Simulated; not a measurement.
# SiC (P6_3mc): the host for defect calculations, part 2 of 3

Before any defect goes in: SiC (P6_3mc) at rest, and how it screens a charge.

Plane-wave PAW DFT, r2SCAN; relaxation of the host's cell and atoms (the session's first sound run).

So far. Step 3 (Dielectric tensors of the host): The principal values of the electronic dielectric tensor are 7.09, 7.09 and 7.40. The principal values of the static dielectric tensor are 10.40, 10.40 and 11.11.

### Step 4. Primitive cell on a dense mesh

A dense mesh gives the host's converged energy, against which the supercell's sampling is tested.

This step: plane-wave PAW DFT, r2SCAN; single point of the host's primitive cell on a dense mesh.

dense/input.yaml reads:

```yaml
crystal:
  lattice:
    - [3.0776008412, 0.0, 0.0]
    - [-1.5388004206, 2.6652805112, 0.0]
    - [0.0, 0.0, 10.0764523318]
  atoms:
    - { symbol: Si, position: [0.0, 0.0, 0.4998480213] }
    - { symbol: Si, position: [0.3333333333, 0.6666666667, 0.2499134614] }
    - { symbol: Si, position: [0.6666666667, 0.3333333333, 0.7499140031] }
    - { symbol: Si, position: [0.0, 0.0, 0.9998483928] }
    - { symbol: C, position: [0.0, 0.0, 0.18727964] }
    - { symbol: C, position: [0.0, 0.0, 0.6872828579] }
    - { symbol: C, position: [0.3333333333, 0.6666666667, 0.4379478862] }
    - { symbol: C, position: [0.6666666667, 0.3333333333, 0.9379457373] }
basis:
  ecutwfc: 500
  xc_grid: 2
hamiltonian:
  xc: r2scan
kpoints:
  mp_grid: { grid: [10, 10, 3] }
scf:
  occupations: { method: fermi_dirac, width: 0.01 }
  max_iter: 80
```

The run is started by

```sh
> dft run input.yaml --threads 4 --pin off --max-ram 9420MiB --backend cpu --events-out ev --progress --plain --runs-dir out
```

Numbers of over 12 decimals in the logs are rounded to 6 here.

Log:

```text
[...]
Crystal: 8 atoms, lattice volume = 82.654 Å³
Basis set: ecut = 500 eV, 2137 PW (Γ), exchange–correlation on 48×48×150 points (8 copies of the dense FFT grid, shifted against one another)
Bands: 24, of which v1, the nominal top of the filled ones, is band 16 counted from 1 (15 counted from 0)
Symmetry: 12 space group operations
[...]
k-points: 28 of 300 (time reversal used)
[...]
SCF iter   1: F=—  HF=-3565.158342 eV  |F-HF|=—  |Δ(HF+E_count)|=         —  Δρ=5.82e-3  dr2=1.84e-2  dr2_τ=7.77e-1  ethr=1.77e-3  ⟨swp⟩=6.9  Hψ=3906  notcnv=0
[...]
SCF iter   8: F=-3565.335629 eV  HF=-3565.335629 eV  |F-HF|=3.50e-9  |Δ(HF+E_count)|=   4.87e-8  Δρ=4.91e-6  dr2=1.31e-8  dr2_τ=2.41e-10  ethr=3.13e-10  ⟨swp⟩=2.0  Hψ=1204  notcnv=0
SCF 1 converged in 8 iterations: F = -3565.335629 eV  dr2 = 1.31e-8
[...]
SCF converged after 8 iterations
Free energy (F): -3565.335629 eV
[...]
Internal energy: -3565.335629 eV  (E = F + TS)
E sigma→0 (E₀):  -3565.335629 eV
Fermi energy:    10.746384 eV
[...]
```

Run time: 2.5 s. Hardware: 4 threads of Arm Neoverse V1, shared host; peak memory 0.36 GiB; 9.2 s of CPU time.

### Step 5. Self-consistent run

This step: plane-wave PAW DFT, r2SCAN; single point of the defect-free supercell, a test of its k-points.

System of this step: SiC (P6_3mc). The cell holds 96 atoms: 48 Si and 48 C. Cell: a = 10.661 Å, b = 10.661 Å, c = 10.076 Å, α = 90.0°, β = 90.0°, γ = 120.0°.

pristine.sampling/input.yaml reads:

```yaml
crystal:
  lattice:
    - [9.2328025236, 5.3305610224, 0.0]
    - [-9.2328025236, 5.3305610224, 0.0]
    - [0.0, 0.0, 10.0764523318]
  atoms:
    - { symbol: Si, position: [0.0, 0.0, 0.4998480213] }
    - { symbol: Si, position: [0.1666666666, 0.3333333334, 0.4998480213] }
    - { symbol: Si, position: [0.3333333334, 0.1666666666, 0.4998480213] }
    - { symbol: Si, position: [0.0, 0.3333333334, 0.2499134614] }
    - { symbol: Si, position: [0.1666666666, 0.1666666667, 0.2499134614] }
    - { symbol: Si, position: [0.3333333334, 0.0, 0.2499134614] }
    - { symbol: Si, position: [0.0, 0.1666666666, 0.7499140031] }
    - { symbol: Si, position: [0.1666666666, 0.0, 0.7499140031] }
    - { symbol: Si, position: [0.3333333334, 0.3333333333, 0.7499140031] }
    - { symbol: Si, position: [0.0, 0.0, 0.9998483928] }
    - { symbol: Si, position: [0.1666666666, 0.3333333334, 0.9998483928] }
    - { symbol: Si, position: [0.3333333334, 0.1666666666, 0.9998483928] }
    - { symbol: C, position: [0.0, 0.0, 0.18727964] }
    - { symbol: C, position: [0.1666666666, 0.3333333334, 0.18727964] }
    - { symbol: C, position: [0.3333333334, 0.1666666666, 0.18727964] }
    - { symbol: C, position: [0.0, 0.0, 0.6872828579] }
    - { symbol: C, position: [0.1666666666, 0.3333333334, 0.6872828579] }
    - { symbol: C, position: [0.3333333334, 0.1666666666, 0.6872828579] }
    - { symbol: C, position: [0.0, 0.3333333334, 0.4379478862] }
    - { symbol: C, position: [0.1666666666, 0.1666666667, 0.4379478862] }
    - { symbol: C, position: [0.3333333334, 0.0, 0.4379478862] }
    - { symbol: C, position: [0.0, 0.1666666666, 0.9379457373] }
    - { symbol: C, position: [0.1666666666, 0.0, 0.9379457373] }
    - { symbol: C, position: [0.3333333334, 0.3333333333, 0.9379457373] }
    - { symbol: Si, position: [0.0, 0.5, 0.4998480213] }
    - { symbol: Si, position: [0.1666666666, 0.8333333333, 0.4998480213] }
    - { symbol: Si, position: [0.3333333334, 0.6666666666, 0.4998480213] }
    - { symbol: Si, position: [0.0, 0.8333333333, 0.2499134614] }
    - { symbol: Si, position: [0.1666666666, 0.6666666667, 0.2499134614] }
    - { symbol: Si, position: [0.3333333334, 0.5, 0.2499134614] }
[... 60 atom lines left out ...]
    - { symbol: C, position: [0.5, 0.8333333333, 0.4379478862] }
    - { symbol: C, position: [0.6666666666, 0.6666666667, 0.4379478862] }
    - { symbol: C, position: [0.8333333333, 0.5, 0.4379478862] }
    - { symbol: C, position: [0.5, 0.6666666666, 0.9379457373] }
    - { symbol: C, position: [0.6666666666, 0.5, 0.9379457373] }
    - { symbol: C, position: [0.8333333333, 0.8333333333, 0.9379457373] }
basis:
  ecutwfc: 500
  xc_grid: 2
hamiltonian:
  xc: r2scan
kpoints:
  mp_grid: { grid: [1, 1, 1] }
scf:
  occupations: { method: fermi_dirac, width: 0.01 }
  max_iter: 80
```

Log:

```text
[...]
Crystal: 96 atoms, lattice volume = 991.846 Å³
Basis set: ecut = 500 eV, 25243 PW (Γ), exchange–correlation on 160×160×150 points (8 copies of the dense FFT grid, shifted against one another)
Bands: 288, of which v1, the nominal top of the filled ones, is band 192 counted from 1 (191 counted from 0)
Symmetry: 144 space group operations
[...]
k-points: 1
[...]
SCF iter   1: F=—  HF=-42780.986426 eV  |F-HF|=—  |Δ(HF+E_count)|=         —  Δρ=6.00e-3  dr2=2.68e-1  dr2_τ=9.47e0  ethr=1.77e-3  ⟨swp⟩=6.0  Hψ=1322  notcnv=0  defer=36
[...]
SCF iter   7: F=-42783.153663 eV  HF=-42783.153663 eV  |F-HF|=1.79e-8  |Δ(HF+E_count)|=   1.35e-6  Δρ=2.95e-6  dr2=9.34e-8  dr2_τ=3.93e-9  ethr=2.58e-10  ⟨swp⟩=1.0  Hψ=616  notcnv=0
SCF 1 converged in 7 iterations: F = -42783.153663 eV  dr2 = 9.34e-8
[...]
SCF converged after 7 iterations
Free energy (F): -42783.153663 eV
[...]
Internal energy: -42783.153663 eV  (E = F + TS)
E sigma→0 (E₀):  -42783.153663 eV
Fermi energy:    10.751248 eV
[...]
```

Run time: 8.4 s. Hardware: 4 threads; peak memory 1.5 GiB.

Numbers from this step:

* energy over dense mesh: 0.009103 eV/atom

### Step 6. Defect free supercell relaxed from its symmetric sites

This cell, the one that will hold the defects, is built from the relaxed host. Its coarser k-points can move the atoms a little, so it is relaxed from the symmetric sites, as the reference for the test of stability.

This step: plane-wave PAW DFT, r2SCAN; relaxation of the defect-free supercell from its symmetric sites.

pristine.symmetric/input.yaml, as its differences from pristine.sampling/input.yaml of step 5:

```diff
@@ -53 +53,12 @@
   max_iter: 80
+output:
+  forces: true
+relax:
+  f_tol: 0.01
+  max_steps: 60
+  escape_saddle: false
+checkpoint:
+  write: "../pristine.symmetric.run"
+  compress: false
+  write_wavefunctions: false
+  write_every: 100000
```

Log:

```text
[...]
Crystal: 96 atoms, lattice volume = 991.846 Å³
Basis set: ecut = 500 eV, 25243 PW (Γ), exchange–correlation on 160×160×150 points (8 copies of the dense FFT grid, shifted against one another)
Bands: 288, of which v1, the nominal top of the filled ones, is band 192 counted from 1 (191 counted from 0)
Symmetry: 144 space group operations
[...]
k-points: 1
[...]
SCF iter   1: F=—  HF=-42780.986427 eV  |F-HF|=—  |Δ(HF+E_count)|=         —  Δρ=6.00e-3  dr2=2.68e-1  dr2_τ=9.47e0  ethr=1.77e-3  ⟨swp⟩=6.0  Hψ=1322  notcnv=0  defer=36
[...]
SCF iter   7: F=-42783.153663 eV  HF=-42783.153663 eV  |F-HF|=1.80e-8  |Δ(HF+E_count)|=   1.35e-6  Δρ=2.96e-6  dr2=9.37e-8  dr2_τ=3.89e-9  ethr=6.51e-10  ⟨swp⟩=4.0  Hψ=752  notcnv=0
SCF 1 converged in 7 iterations: F = -42783.153663 eV  dr2 = 9.37e-8
[...]
relax step   1: F+E_penalty+E_count = -42783.15366275 eV  Δ(F+E_penalty+E_count) = +0.000e0 eV  max|allowed force component| = 9.810e-2 eV/Å  Δτ_max = 0.0000 Å  (7 SCF iters, dr2 threshold 2.50e-6 eV, accepted)
[...]
relax step   2: F+E_penalty+E_count = -42783.15797698 eV  Δ(F+E_penalty+E_count) = -4.314e-3 eV  max|allowed force component| = 3.600e-2 eV/Å  Δτ_max = 0.0016 Å  (4 SCF iters, dr2 threshold 6.01e-7 eV, accepted)
SCF iter   1: F=—  HF=-42783.158960 eV  |F-HF|=—  |Δ(HF+E_count)|=         —  Δρ=2.19e-4  dr2=8.21e-4  dr2_τ=3.63e-4  ethr=1.23e-6  ⟨swp⟩=2.0  Hψ=414  notcnv=0  defer=24
[...]
SCF iter   5: F=-42783.158950 eV  HF=-42783.158950 eV  |F-HF|=2.00e-9  |Δ(HF+E_count)|=   2.42e-8  Δρ=1.09e-6  dr2=1.20e-8  dr2_τ=1.15e-9  ethr=2.60e-11  ⟨swp⟩=4.0  Hψ=800  notcnv=0
SCF 3 converged in 5 iterations: F = -42783.158950 eV  dr2 = 1.20e-8
relax step   3: F+E_penalty+E_count = -42783.15894989 eV  Δ(F+E_penalty+E_count) = -9.729e-4 eV  max|allowed force component| = 4.114e-3 eV/Å  Δτ_max = 0.0010 Å  (5 SCF iters, accepted)
[...]
SCF iter   2: F=-42783.158950 eV  HF=-42783.158950 eV  |F-HF|=1.14e-9  |Δ(HF+E_count)|=   2.21e-9  Δρ=6.23e-7  dr2=4.09e-9  dr2_τ=1.00e-10  ethr=3.11e-12  ⟨swp⟩=3.0  Hψ=569  notcnv=0
SCF 4 converged in 2 iterations: F = -42783.158950 eV  dr2 = 4.09e-9
SCF converged after 2 iterations
Free energy (F): -42783.158950 eV
[...]
Internal energy: -42783.158950 eV  (E = F + TS)
E sigma→0 (E₀):  -42783.158950 eV
Fermi energy:    10.751221 eV
[...]
--- Forces (eV/Å), atoms counted from 1 ---
  atom   1  Si     0.00000000     0.00000000     0.00208276
  atom   2  Si     0.00000000     0.00000000     0.00208276
  atom   3  Si     0.00000000     0.00000000     0.00208276
  atom   4  Si     0.00000000     0.00000000     0.00410215
  atom   5  Si     0.00000000     0.00000000     0.00410215
  atom   6  Si     0.00000000     0.00000000     0.00410215
  atom   7  Si     0.00000000    -0.00000000     0.00410215
  atom   8  Si     0.00000000    -0.00000000     0.00410215
  atom   9  Si     0.00000000    -0.00000000     0.00410215
  atom  10  Si     0.00000000    -0.00000000     0.00208276
  atom  11  Si     0.00000000    -0.00000000     0.00208276
  atom  12  Si     0.00000000    -0.00000000     0.00208276
  atom  13  C     -0.00000000    -0.00000000    -0.00397525
  atom  14  C     -0.00000000    -0.00000000    -0.00397525
  atom  15  C     -0.00000000    -0.00000000    -0.00397525
  atom  16  C     -0.00000000     0.00000000    -0.00397525
  atom  17  C     -0.00000000     0.00000000    -0.00397525
  atom  18  C     -0.00000000     0.00000000    -0.00397525
  atom  19  C     -0.00000000     0.00000000    -0.00227024
  atom  20  C     -0.00000000     0.00000000    -0.00227024
  atom  21  C     -0.00000000     0.00000000    -0.00227024
  atom  22  C     -0.00000000    -0.00000000    -0.00227024
  atom  23  C     -0.00000000    -0.00000000    -0.00227024
  atom  24  C     -0.00000000    -0.00000000    -0.00227024
  atom  25  Si     0.00000000     0.00000000     0.00208276
  atom  26  Si     0.00000000     0.00000000     0.00208276
  atom  27  Si     0.00000000     0.00000000     0.00208276
  atom  28  Si     0.00000000     0.00000000     0.00410215
  atom  29  Si     0.00000000     0.00000000     0.00410215
  atom  30  Si     0.00000000     0.00000000     0.00410215
  atom  31  Si     0.00000000    -0.00000000     0.00410215
  atom  32  Si     0.00000000    -0.00000000     0.00410215
  atom  33  Si     0.00000000    -0.00000000     0.00410215
  atom  34  Si     0.00000000    -0.00000000     0.00208276
  atom  35  Si     0.00000000    -0.00000000     0.00208276
  atom  36  Si     0.00000000    -0.00000000     0.00208276
  atom  37  C     -0.00000000    -0.00000000    -0.00397525
  atom  38  C     -0.00000000    -0.00000000    -0.00397525
  atom  39  C     -0.00000000    -0.00000000    -0.00397525
  atom  40  C     -0.00000000     0.00000000    -0.00397525
[...]
atom  85  C     -0.00000000    -0.00000000    -0.00397525
  atom  86  C     -0.00000000    -0.00000000    -0.00397525
  atom  87  C     -0.00000000    -0.00000000    -0.00397525
  atom  88  C     -0.00000000     0.00000000    -0.00397525
  atom  89  C     -0.00000000     0.00000000    -0.00397525
  atom  90  C     -0.00000000     0.00000000    -0.00397525
  atom  91  C     -0.00000000     0.00000000    -0.00227024
  atom  92  C     -0.00000000    -0.00000000    -0.00227024
  atom  93  C     -0.00000000     0.00000000    -0.00227024
  atom  94  C     -0.00000000    -0.00000000    -0.00227024
  atom  95  C     -0.00000000     0.00000000    -0.00227024
  atom  96  C     -0.00000000    -0.00000000    -0.00227024
  max |Σ_I F_I| component: 1.45e-3 eV/Å
--- Relaxed structure (3 steps of the walk, 3 accepted, 0 SCFs on fresh bases) ---
  F+E_penalty+E_count = -42783.15894989 eV   max|allowed force component| = 4.114e-3 eV/Å
  atoms:
    - { symbol: Si, position: [1.8427220071455778e-17, -3.197840870389063e-17, 0.500094] }
    - { symbol: Si, position: [0.166667, 0.333333, 0.500094] }
    - { symbol: Si, position: [0.333333, 0.166667, 0.500094] }
    - { symbol: Si, position: [0.0, 0.333333, 0.249744] }
    - { symbol: Si, position: [0.166667, 0.166667, 0.249744] }
    - { symbol: Si, position: [0.333333, -5.551115123125783e-17, 0.249744] }
    - { symbol: Si, position: [1.3877787807814457e-17, 0.166667, 0.749744] }
    - { symbol: Si, position: [0.166667, -2.7755575615628914e-17, 0.749744] }
    - { symbol: Si, position: [0.333333, 0.333333, 0.749744] }
    - { symbol: Si, position: [1.8427220071455778e-17, -3.197840870389063e-17, 1.000094] }
    - { symbol: Si, position: [0.166667, 0.333333, 1.000094] }
    - { symbol: Si, position: [0.333333, 0.166667, 1.000094] }
    - { symbol: C, position: [1.8395440326641862e-17, -3.1946628959076715e-17, 0.187134] }
    - { symbol: C, position: [0.166667, 0.333333, 0.187134] }
    - { symbol: C, position: [0.333333, 0.166667, 0.187134] }
    - { symbol: C, position: [1.8395440326641862e-17, -3.1946628959076715e-17, 0.687134] }
    - { symbol: C, position: [0.166667, 0.333333, 0.687134] }
    - { symbol: C, position: [0.333333, 0.166667, 0.687134] }
    - { symbol: C, position: [0.0, 0.333333, 0.438018] }
    - { symbol: C, position: [0.166667, 0.166667, 0.438018] }
    - { symbol: C, position: [0.333333, -5.551115123125783e-17, 0.438018] }
    - { symbol: C, position: [1.3877787807814457e-17, 0.166667, 0.938018] }
    - { symbol: C, position: [0.166667, -2.7755575615628914e-17, 0.938018] }
    - { symbol: C, position: [0.333333, 0.333333, 0.938018] }
    - { symbol: Si, position: [0.0, 0.500000, 0.500094] }
    - { symbol: Si, position: [0.166667, 0.833333, 0.500094] }
    - { symbol: Si, position: [0.333333, 0.666667, 0.500094] }
    - { symbol: Si, position: [0.0, 0.833333, 0.249744] }
    - { symbol: Si, position: [0.166667, 0.666667, 0.249744] }
    - { symbol: Si, position: [0.333333, 0.500000, 0.249744] }
    - { symbol: Si, position: [0.0, 0.666667, 0.749744] }
    - { symbol: Si, position: [0.166667, 0.500000, 0.749744] }
    - { symbol: Si, position: [0.333333, 0.833333, 0.749744] }
    - { symbol: Si, position: [0.0, 0.500000, 1.000094] }
    - { symbol: Si, position: [0.166667, 0.833333, 1.000094] }
    - { symbol: Si, position: [0.333333, 0.666667, 1.000094] }
    - { symbol: C, position: [0.0, 0.500000, 0.187134] }
    - { symbol: C, position: [0.166667, 0.833333, 0.187134] }
    - { symbol: C, position: [0.333333, 0.666667, 0.187134] }
    - { symbol: C, position: [0.0, 0.500000, 0.687134] }
    - { symbol: C, position: [0.166667, 0.833333, 0.687134] }
    - { symbol: C, position: [0.333333, 0.666667, 0.687134] }
    - { symbol: C, position: [0.0, 0.833333, 0.438018] }
    - { symbol: C, position: [0.166667, 0.666667, 0.438018] }
    - { symbol: C, position: [0.333333, 0.500000, 0.438018] }
    - { symbol: C, position: [0.0, 0.666667, 0.938018] }
    - { symbol: C, position: [0.166667, 0.500000, 0.938018] }
    - { symbol: C, position: [0.333333, 0.833333, 0.938018] }
    - { symbol: Si, position: [0.5, 0.0, 0.500094] }
    - { symbol: Si, position: [0.666667, 0.333333, 0.500094] }
    - { symbol: Si, position: [0.833333, 0.166667, 0.500094] }
    - { symbol: Si, position: [0.5, 0.333333, 0.249744] }
    - { symbol: Si, position: [0.666667, 0.166667, 0.249744] }
    - { symbol: Si, position: [0.833333, 0.0, 0.249744] }
    - { symbol: Si, position: [0.5, 0.166667, 0.749744] }
    - { symbol: Si, position: [0.666667, 0.0, 0.749744] }
    - { symbol: Si, position: [0.833333, 0.333333, 0.749744] }
    - { symbol: Si, position: [0.5, 0.0, 1.000094] }
    - { symbol: Si, position: [0.666667, 0.333333, 1.000094] }
    - { symbol: Si, position: [0.833333, 0.166667, 1.000094] }
    - { symbol: C, position: [0.5, 0.0, 0.187134] }
    - { symbol: C, position: [0.666667, 0.333333, 0.187134] }
    - { symbol: C, position: [0.833333, 0.166667, 0.187134] }
    - { symbol: C, position: [0.5, 0.0, 0.687134] }
    - { symbol: C, position: [0.666667, 0.333333, 0.687134] }
    - { symbol: C, position: [0.833333, 0.166667, 0.687134] }
    - { symbol: C, position: [0.5, 0.333333, 0.438018] }
    - { symbol: C, position: [0.666667, 0.166667, 0.438018] }
    - { symbol: C, position: [0.833333, 0.0, 0.438018] }
    - { symbol: C, position: [0.5, 0.166667, 0.938018] }
    - { symbol: C, position: [0.666667, 0.0, 0.938018] }
    - { symbol: C, position: [0.833333, 0.333333, 0.938018] }
    - { symbol: Si, position: [0.500000, 0.500000, 0.500094] }
    - { symbol: Si, position: [0.666667, 0.833333, 0.500094] }
    - { symbol: Si, position: [0.833333, 0.666667, 0.500094] }
    - { symbol: Si, position: [0.5, 0.833333, 0.249744] }
    - { symbol: Si, position: [0.666667, 0.666667, 0.249744] }
    - { symbol: Si, position: [0.833333, 0.500000, 0.249744] }
    - { symbol: Si, position: [0.5, 0.666667, 0.749744] }
    - { symbol: Si, position: [0.666667, 0.5, 0.749744] }
    - { symbol: Si, position: [0.833333, 0.833333, 0.749744] }
    - { symbol: Si, position: [0.500000, 0.500000, 1.000094] }
    - { symbol: Si, position: [0.666667, 0.833333, 1.000094] }
    - { symbol: Si, position: [0.833333, 0.666667, 1.000094] }
    - { symbol: C, position: [0.500000, 0.500000, 0.187134] }
    - { symbol: C, position: [0.666667, 0.833333, 0.187134] }
    - { symbol: C, position: [0.833333, 0.666667, 0.187134] }
    - { symbol: C, position: [0.500000, 0.500000, 0.687134] }
    - { symbol: C, position: [0.666667, 0.833333, 0.687134] }
    - { symbol: C, position: [0.833333, 0.666667, 0.687134] }
    - { symbol: C, position: [0.5, 0.833333, 0.438018] }
    - { symbol: C, position: [0.666667, 0.666667, 0.438018] }
    - { symbol: C, position: [0.833333, 0.500000, 0.438018] }
    - { symbol: C, position: [0.5, 0.666667, 0.938018] }
    - { symbol: C, position: [0.666667, 0.5, 0.938018] }
    - { symbol: C, position: [0.833333, 0.833333, 0.938018] }
```

It took 24 s on 4 threads; peak memory 1.5 GiB; 92 s of CPU time.

No atom moved by 0.005 Å in the relaxation.

[end of part 2 of 3]

[Logs are printed without paths, hosts, clocks, repeated set-up lines and the standing remarks that a program may print on its own settings, such as how far it seeks lower states.]

[Hosts, paths, dates, database ids (printed as entryN), source tags and the programs' standing remarks are cut or masked in the printed files.]

[Runs of the host that timed out are not shown.]

[For some hosts the program warned that the k-mesh of the response run may be too coarse for force constants and the static dielectric constant; such warnings are not always shown.]
